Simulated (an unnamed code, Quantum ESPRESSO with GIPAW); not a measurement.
# From 31P NMR to local structure in NH4H2PO4

A crystal of composition NH4H2PO4 (one database entry, not always the ambient form) has the 31P spectrum and parameters below, calculated by GIPAW (PBEsol; shifts against H3PO4 85%, scatter of the reference line 1 ppm; spans on the shift scale).

Simulated spectrum, 31P MAS at 20 kHz, 9.4 T (162.2 MHz), lines broadened by 1.2 ppm; rigid lattice, with dipolar and J couplings left out: a single narrow line at 0.7 ppm.

| line | δ_iso (ppm) | relative area | span (ppm) | skew |
| --- | --- | --- | --- | --- |
| A | 0.7 | 1 | 43.1 | 1.00 |

**Question.** What do these values say of the surroundings and site symmetry of P?

A: skew ±1 point to an axis of order three or more.  The structure behind these values (space group I-42d; other structures could give like values):

| line | surroundings | neighbours | bonds (Å) | site symmetry |
| --- | --- | --- | --- | --- |
| A | PO4, Q0 | 4 | 1.554 | -4 |

Measured cost of this study's runs, whether or not they are used above (PBEsol, PH6NO4, 24 atoms, k-mesh 3×3×3, cutoff 55 Ry), all on 8 MPI ranks of Arm Neoverse V1, shared host:

| program | run | wall time |
| --- | --- | --- |
| Quantum ESPRESSO's pw.x | SCF | 69 s |
| Quantum ESPRESSO's gipaw.x | NMR shieldings | 5.6 min |

Each time is that of one step. Some steps read the files of earlier runs, which need not all be listed here.

[Hosts, paths, dates, database ids (printed as entryN), source tags and the programs' standing remarks are cut or masked in the printed files.]

[This study's Quantum ESPRESSO runs used a patched development version (8.0dev).]
